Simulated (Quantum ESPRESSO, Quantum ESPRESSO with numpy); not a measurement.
# Strain and the band edges of ScF3, part 2 of 2

Aim: how do the band edges of ScF3 move and split under small strains? The cell was relaxed beforehand at this level; its volume lies 3.1 % under that of the starting entry.

Quantum ESPRESSO 7.5; DFT LDA, scalar-relativistic, plane waves, PseudoDojo norm-conserving pseudopotentials.

So far. Step 6 (Ground state of the strained cell: uniform, -1 %): The run ends at a pressure of 3.44 GPa. Step 8 (Ground state of the strained cell: along z, +1 %): The run ends at a pressure of -1.02 GPa.

## 10. Ground state of the strained cell: along z, -1 %

The same strain reversed: the difference of the two runs gives the linear term.

The cell differs from the one that the last finished run ended in (c 4.010 → 3.931 Å).

File scf.in:

```
&CONTROL
  calculation = 'scf'
  prefix      = 'x'
  outdir      = './tmp'
  pseudo_dir  = './pseudo'
  tprnfor     = .true.
  tstress     = .true.
/
&SYSTEM
  ibrav       = 0
  nat         = 4
  ntyp        = 2
  ecutwfc     = 84.0
  occupations = 'fixed'
  nbnd        = 18
/
&ELECTRONS
  conv_thr         = 1.0d-10
  mixing_beta      = 0.7
  electron_maxstep = 100
/
ATOMIC_SPECIES
 Sc     44.9559  Sc.upf
 F      18.9984  F.upf
CELL_PARAMETERS angstrom
     3.970288020    0.000000000    0.000000000
     0.000000000    3.970288020    0.000000000
     0.000000000    0.000000000    3.930585140
ATOMIC_POSITIONS crystal
 Sc     0.000000000   0.000000000   0.000000000
 F      0.500000000   0.000000000   0.000000000
 F      0.000000000   0.500000000   0.000000000
 F      0.000000000   0.000000000   0.500000000
K_POINTS automatic
 4 4 4 0 0 0
```

The run is started by

```sh
$ OMP_NUM_THREADS=1 mpirun -n 4 pw.x -nk 4 -in scf.in > scf.out
```

Log:

```text
[banner, memory and clock lines left out]
Program PWSCF v.7.5

     Message from routine setup:
     using ibrav=0 with symmetry is DISCOURAGED, use correct ibrav instead

     G-vector sticks info

     bravais-lattice index     =            0
     lattice parameter (alat)  =       7.5028  a.u.
     unit-cell volume          =     418.1170 (a.u.)^3
     number of atoms/cell      =            4
     number of atomic types    =            2
     number of electrons       =        32.00
[...]
atom    4 type  2   force =     0.00000000    0.00000000    0.00000000

     Total force =     0.000000     Total SCF correction =     0.000000

     Computing stress (Cartesian axis) and pressure

          total   stress  (Ry/bohr**3)                   (kbar)     P=       11.21
   0.00001339   0.00000000   0.00000000            1.97        0.00        0.00
   0.00000000   0.00001339   0.00000000            0.00        1.97        0.00
   0.00000000   0.00000000   0.00020180            0.00        0.00       29.69

     XML data file, charge density, pseudopotentials, collected wavefunctions
[key lines of the parts left out:]
!    total energy              =    -244.84531478 Ry
convergence has been achieved in  13 iterations
```

The job ended after 12 s (4 MPI ranks of Intel Xeon Platinum 8559C (Emerald Rapids), shared host; peak memory 0.22 GiB).

The run ends at a pressure of 1.12 GPa.

## 11. Strained cell: along z, -1 %

File bands.in:

```
&CONTROL
  verbosity = 'high'
  calculation = 'bands'
  prefix      = 'x'
  outdir      = './tmp'
  pseudo_dir  = './pseudo'
/
&SYSTEM
  nbnd = 25
  ibrav       = 0
  nat         = 4
  ntyp        = 2
  ecutwfc     = 84.0
  occupations = 'fixed'
/
&ELECTRONS
  diago_full_acc = .true.
  diago_thr_init = 1.0d-9
  conv_thr         = 1.0d-10
  mixing_beta      = 0.7
  electron_maxstep = 100
/
ATOMIC_SPECIES
 Sc     44.9559  Sc.upf
 F      18.9984  F.upf
CELL_PARAMETERS angstrom
     3.970288020    0.000000000    0.000000000
     0.000000000    3.970288020    0.000000000
     0.000000000    0.000000000    3.930585140
ATOMIC_POSITIONS crystal
 Sc     0.000000000   0.000000000   0.000000000
 F      0.500000000   0.000000000   0.000000000
 F      0.000000000   0.500000000   0.000000000
 F      0.000000000   0.000000000   0.500000000
K_POINTS crystal
 2
   0.000000000  0.000000000  0.000000000 1
   0.500000000  0.500000000  0.500000000 1
```

The run is started by

```sh
$ OMP_NUM_THREADS=1 mpirun -n 4 pw.x -nk 4 -in bands.in > bands.out
```

Log:

```text
[banner, memory and clock lines left out]
Program PWSCF v.7.5

     Atomic positions and unit cell read from directory:
     ./tmp/x.save/

     Message from routine setup:
     using ibrav=0 with symmetry is DISCOURAGED, use correct ibrav instead

     Message from routine divide_et_impera:
     suboptimal parallelization: some nodes have no k-points

     G-vector sticks info

     bravais-lattice index     =            0
     lattice parameter (alat)  =       7.5028  a.u.
     unit-cell volume          =     418.1170 (a.u.)^3
     number of atoms/cell      =            4
[...]
End of band structure calculation

          k = 0.0000 0.0000 0.0000 (  5441 PWs)   bands (ev):

   -45.3490 -24.3823 -24.3501 -24.3501 -19.9759 -19.7046 -19.6226  -2.0366
    -2.0366  -2.0265  -0.9446  -0.9446  -0.8587  -0.8292  -0.8136  -0.8136
     6.1658   6.1658   6.1709   7.4786   8.0842   8.1586  15.8051  15.8514
    16.8054

          k = 0.5000 0.5000 0.5051 (  5472 PWs)   bands (ev):

   -45.3299 -24.9457 -24.8451 -24.8451 -18.7103 -18.6745 -18.6745  -3.5701
    -3.4058  -3.3739  -2.7573  -2.7573  -2.6473  -0.2930  -0.2930  -0.2448
     7.9303   7.9694   7.9694  10.9988  11.1368  11.3930  15.0356  15.0796
    15.0796

     XML data file, pseudopotentials, collected wavefunctions
```

It took 2.1 s on 4 MPI ranks; peak memory 0.22 GiB.

From the highest filled level of the list; bands 1 to 16 are filled. Levels at the listed points:

| k1 | k2 | k3 | band 14 (eV) | band 15 (eV) | band 16 (eV) | band 17 (eV) | band 18 (eV) | band 19 (eV) |
| --- | --- | --- | --- | --- | --- | --- | --- | --- |
| 0 | 0 | 0 | -0.5844 | -0.5689 | -0.5689 | 6.411 | 6.411 | 6.416 |
| 0.5 | 0.5 | 0.5 | -0.0482 | -0.0482 | 0 | 8.175 | 8.214 | 8.214 |

## 12. Ground state of the strained cell: shear along [111], +1 %

A shear along [111] gives the trigonal potential and C44.

The cell differs from the one that the last finished run ended in (c 3.931 → 3.971 Å, α 90.0 → 88.8°, β 90.0 → 88.8°, γ 90.0 → 88.8°).

scf.in: that of step 10 with these lines changed.

```diff
@@ -25,5 +25,5 @@
 CELL_PARAMETERS angstrom
-     3.970288020    0.000000000    0.000000000
-     0.000000000    3.970288020    0.000000000
-     0.000000000    0.000000000    3.930585140
+     3.970288020    0.039702880    0.039702880
+     0.039702880    3.970288020    0.039702880
+     0.039702880    0.039702880    3.970288020
 ATOMIC_POSITIONS crystal
```

The run is started by

```sh
$ OMP_NUM_THREADS=1 mpirun -n 4 pw.x -nk 4 -in scf.in > scf.out
```

Log:

```text
[banner, memory and clock lines left out]
Program PWSCF v.7.5

     Message from routine setup:
     using ibrav=0 with symmetry is DISCOURAGED, use correct ibrav instead

     G-vector sticks info

     bravais-lattice index     =            0
     lattice parameter (alat)  =       7.5035  a.u.
     unit-cell volume          =     422.2146 (a.u.)^3
     number of atoms/cell      =            4
     number of atomic types    =            2
     number of electrons       =        32.00
[...]
atom    4 type  2   force =    -0.00000000    0.00000000   -0.00000000

     Total force =     0.000000     Total SCF correction =     0.000000

     Computing stress (Cartesian axis) and pressure

          total   stress  (Ry/bohr**3)                   (kbar)     P=       -0.14
  -0.00000095  -0.00002496  -0.00002496           -0.14       -3.67       -3.67
  -0.00002496  -0.00000095  -0.00002496           -3.67       -0.14       -3.67
  -0.00002496  -0.00002496  -0.00000095           -3.67       -3.67       -0.14

     XML data file, charge density, pseudopotentials, collected wavefunctions
[key lines of the parts left out:]
!    total energy              =    -244.84542554 Ry
convergence has been achieved in  12 iterations
```

Run time: 7.4 s. Hardware: 4 MPI ranks; peak memory 0.22 GiB.

The run ends at a pressure of -0.01 GPa.

## 13. Strained cell: shear along [111], +1 %

bands.in: that of step 11 with these lines changed.

```diff
@@ -26,5 +26,5 @@
 CELL_PARAMETERS angstrom
-     3.970288020    0.000000000    0.000000000
-     0.000000000    3.970288020    0.000000000
-     0.000000000    0.000000000    3.930585140
+     3.970288020    0.039702880    0.039702880
+     0.039702880    3.970288020    0.039702880
+     0.039702880    0.039702880    3.970288020
 ATOMIC_POSITIONS crystal
```

The run is started by

```sh
$ OMP_NUM_THREADS=1 mpirun -n 4 pw.x -nk 4 -in bands.in > bands.out
```

Log:

```text
[banner, memory and clock lines left out]
Program PWSCF v.7.5

     Atomic positions and unit cell read from directory:
     ./tmp/x.save/

     Message from routine setup:
     using ibrav=0 with symmetry is DISCOURAGED, use correct ibrav instead

     Message from routine divide_et_impera:
     suboptimal parallelization: some nodes have no k-points

     G-vector sticks info

     bravais-lattice index     =            0
     lattice parameter (alat)  =       7.5035  a.u.
     unit-cell volume          =     422.2146 (a.u.)^3
     number of atoms/cell      =            4
[...]
End of band structure calculation

          k = 0.0000 0.0000 0.0000 (  5491 PWs)   bands (ev):

   -45.4957 -24.4965 -24.4963 -24.4963 -20.0127 -19.7302 -19.7302  -2.1456
    -2.0911  -2.0911  -1.0180  -1.0180  -0.9557  -0.9060  -0.8627  -0.8627
     6.0361   6.0364   6.0364   7.3897   7.9435   7.9435  15.7094  15.7094
    16.6626

          k = 0.4902 0.4902 0.4902 (  5532 PWs)   bands (ev):

   -45.4777 -25.0069 -24.9765 -24.9765 -18.7918 -18.7918 -18.7891  -3.5400
    -3.4890  -3.4890  -2.7950  -2.7365  -2.7365  -0.3517  -0.3492  -0.3492
     7.7757   7.7757   7.8189  10.8554  10.8554  11.3073  14.7508  14.8816
    14.8816

     XML data file, pseudopotentials, collected wavefunctions
```

It took 2 s on 4 MPI ranks; peak memory 0.22 GiB.

From the highest filled level of the list; bands 1 to 16 are filled. Levels at the listed points:

| k1 | k2 | k3 | band 14 (eV) | band 15 (eV) | band 16 (eV) | band 17 (eV) | band 18 (eV) | band 19 (eV) |
| --- | --- | --- | --- | --- | --- | --- | --- | --- |
| 0 | 0 | 0 | -0.5568 | -0.5135 | -0.5135 | 6.385 | 6.386 | 6.386 |
| 0.5 | 0.5 | 0.5 | -0.0024 | 0 | 0 | 8.125 | 8.125 | 8.168 |

## 14. Ground state of the strained cell: shear along [111], -1 %

The same strain reversed: the difference of the two runs gives the linear term.

The cell differs from the one that the last finished run ended in (α 88.8 → 91.1°, β 88.8 → 91.1°, γ 88.8 → 91.1°).

scf.in: that of step 12 with these lines changed.

```diff
@@ -25,5 +25,5 @@
 CELL_PARAMETERS angstrom
-     3.970288020    0.039702880    0.039702880
-     0.039702880    3.970288020    0.039702880
-     0.039702880    0.039702880    3.970288020
+     3.970288020   -0.039702880   -0.039702880
+    -0.039702880    3.970288020   -0.039702880
+    -0.039702880   -0.039702880    3.970288020
 ATOMIC_POSITIONS crystal
```

The run is started by

```sh
$ OMP_NUM_THREADS=1 mpirun -n 4 pw.x -nk 4 -in scf.in > scf.out
```

Log:

```text
[banner, memory and clock lines left out]
Program PWSCF v.7.5

     Message from routine setup:
     using ibrav=0 with symmetry is DISCOURAGED, use correct ibrav instead

     G-vector sticks info

     bravais-lattice index     =            0
     lattice parameter (alat)  =       7.5035  a.u.
     unit-cell volume          =     422.2129 (a.u.)^3
     number of atoms/cell      =            4
     number of atomic types    =            2
     number of electrons       =        32.00
[...]
atom    4 type  2   force =     0.00000000    0.00000000    0.00000000

     Total force =     0.000000     Total SCF correction =     0.000000

     Computing stress (Cartesian axis) and pressure

          total   stress  (Ry/bohr**3)                   (kbar)     P=       -0.14
  -0.00000094   0.00002388   0.00002388           -0.14        3.51        3.51
   0.00002388  -0.00000094   0.00002388            3.51       -0.14        3.51
   0.00002388   0.00002388  -0.00000094            3.51        3.51       -0.14

     XML data file, charge density, pseudopotentials, collected wavefunctions
[key lines of the parts left out:]
!    total energy              =    -244.84543053 Ry
convergence has been achieved in  13 iterations
```

Run time: 8.4 s. Hardware: 4 MPI ranks; peak memory 0.22 GiB.

The run ends at a pressure of -0.01 GPa.

## 15. Strained cell: shear along [111], -1 %

bands.in: that of step 13 with these lines changed.

```diff
@@ -26,5 +26,5 @@
 CELL_PARAMETERS angstrom
-     3.970288020    0.039702880    0.039702880
-     0.039702880    3.970288020    0.039702880
-     0.039702880    0.039702880    3.970288020
+     3.970288020   -0.039702880   -0.039702880
+    -0.039702880    3.970288020   -0.039702880
+    -0.039702880   -0.039702880    3.970288020
 ATOMIC_POSITIONS crystal
```

The run is started by

```sh
$ OMP_NUM_THREADS=1 mpirun -n 4 pw.x -nk 4 -in bands.in > bands.out
```

Log:

```text
[banner, memory and clock lines left out]
Program PWSCF v.7.5

     Atomic positions and unit cell read from directory:
     ./tmp/x.save/

     Message from routine setup:
     using ibrav=0 with symmetry is DISCOURAGED, use correct ibrav instead

     Message from routine divide_et_impera:
     suboptimal parallelization: some nodes have no k-points

     G-vector sticks info

     bravais-lattice index     =            0
     lattice parameter (alat)  =       7.5035  a.u.
     unit-cell volume          =     422.2129 (a.u.)^3
     number of atoms/cell      =            4
[...]
End of band structure calculation

          k = 0.0000 0.0000 0.0000 (  5497 PWs)   bands (ev):

   -45.4955 -24.4962 -24.4962 -24.4962 -20.0127 -19.7302 -19.7302  -2.1273
    -2.1273  -2.0729  -1.0330  -0.9831  -0.9831  -0.8826  -0.8826  -0.8589
     6.0284   6.0404   6.0404   7.3895   7.9436   7.9436  15.7093  15.7093
    16.6168

          k = 0.5103 0.5103 0.5103 (  5508 PWs)   bands (ev):

   -45.4776 -24.9965 -24.9965 -24.9666 -18.7926 -18.7900 -18.7900  -3.5396
    -3.4890  -3.4890  -2.7777  -2.7777  -2.7129  -0.3508  -0.3508  -0.3488
     7.7612   7.8047   7.8047  10.8555  10.8555  11.3069  14.8575  14.8575
    14.8661

     XML data file, pseudopotentials, collected wavefunctions
```

Run time: 1.9 s. Hardware: 4 MPI ranks; peak memory 0.22 GiB; 6.8 s of CPU time.

From the highest filled level of the list; bands 1 to 16 are filled. Levels at the listed points:

| k1 | k2 | k3 | band 14 (eV) | band 15 (eV) | band 16 (eV) | band 17 (eV) | band 18 (eV) | band 19 (eV) |
| --- | --- | --- | --- | --- | --- | --- | --- | --- |
| 0 | 0 | 0 | -0.5338 | -0.5338 | -0.5101 | 6.377 | 6.389 | 6.389 |
| 0.5 | 0.5 | 0.5 | -0.0019 | -0.0019 | 0 | 8.11 | 8.153 | 8.153 |

## 16. Deformation potentials

Levels of different cells share no zero. Differences between bands need none; single edges are taken against the potential at the nuclei and a deep semicore band.

This step: DFT LDA, scalar-relativistic, plane waves, PseudoDojo norm-conserving pseudopotentials (Quantum ESPRESSO with numpy post-processing).

Numbers from this step:

```yaml
bulk_modulus: 107.2 GPa
conduction_volume_potential: 1.804 eV, from the deepest semicore band
valence_volume_potential: 6.817 eV, from the deepest semicore band
c11: 282.4 GPa
c12: 19.4 GPa
c44: 18 GPa
effective_acoustic_potentials: 1.8 eV, electrons, as the scattering model takes them: the volume part, with a shear part where a uniaxial potential or b and d were obtained; below cubic symmetry the r.m.s. over the strain directions that were run, each counted once
volume_deformation_potential_of_the_gap: -5.013 eV, dE_gap/dlnV
pressure_coefficient_of_the_gap: 46.8 meV/GPa
```

Central differences at +-0.01; hydro per unit volume strain; trig: xy = yz = xz; mean over a degenerate set; potential at the nuclei: smooth potential under a Gaussian of 0.2 Å, mean over atoms; neither reference gives absolute potentials. Deformation, by row:

| strain | band | point | kx (Å⁻¹) | ky (Å⁻¹) | kz (Å⁻¹) | dE/d(strain), from the electrostatic potential at the nuclei (eV) | the same from the deepest semicore band (eV) | lowest branch less the mean (eV) | highest branch less the mean (eV) |
| --- | --- | --- | --- | --- | --- | --- | --- | --- | --- |
| hydro | conduction | Γ | 0 | 0 | 0 | -3.109 | 1.804 | 0 | 0 |
| hydro | valence | R | -0.791 | -0.791 | -0.791 | 1.904 | 6.817 | 0 | 0 |
| zz | conduction | Γ | 0 | 0 | 0 | -3.107 | 1.809 | -0.338 | 0.169 |
| zz | valence | R | -0.791 | -0.791 | -0.791 | 1.904 | 6.82 | -3.327 | 1.664 |
| trig | conduction | Γ | 0 | 0 | 0 | -0.004 | -0.009 | -0.21 | 0.406 |
| trig | valence | R | -0.791 | -0.791 | -0.791 | 0.006 | 0.002 | -0.146 | 0.073 |

One per cent more volume, by uniform scaling, moves the gap of 6.40 eV by -50 meV.

## 17. Results

```yaml
bulk_modulus: 107.2 GPa
conduction_volume_potential: 1.804 eV, from the deepest semicore band
valence_volume_potential: 6.817 eV, from the deepest semicore band
c11: 282.4 GPa
c12: 19.4 GPa
c44: 18 GPa
effective_acoustic_potentials: 1.8 eV, electrons, as the scattering model takes them: the volume part, with a shear part where a uniaxial potential or b and d were obtained; below cubic symmetry the r.m.s. over the strain directions that were run, each counted once
volume_deformation_potential_of_the_gap: -5.013 eV, dE_gap/dlnV
pressure_coefficient_of_the_gap: 46.8 meV/GPa
```

In words: The gap changes by -5.01 eV per unit of uniform volume strain, and by 47 meV per GPa of hydrostatic pressure. Uniform shrinking of the cell opens the gap. Differences between bands need no reference. Shifts of a single edge depend on the reference, and neither one used here is absolute. Without spin–orbit coupling the valence top is threefold; the coupling would split off one band and change the heavy-hole masses.

[Launcher and loader lines and one remark on files are left out of these logs.]

[Logs are printed without paths, hosts, clocks, repeated set-up lines and the standing remarks that a program may print on its own settings, such as how far it seeks lower states.]

[Hosts, paths, dates, database ids (printed as entryN), source tags and the programs' standing remarks are cut or masked in the printed files.]
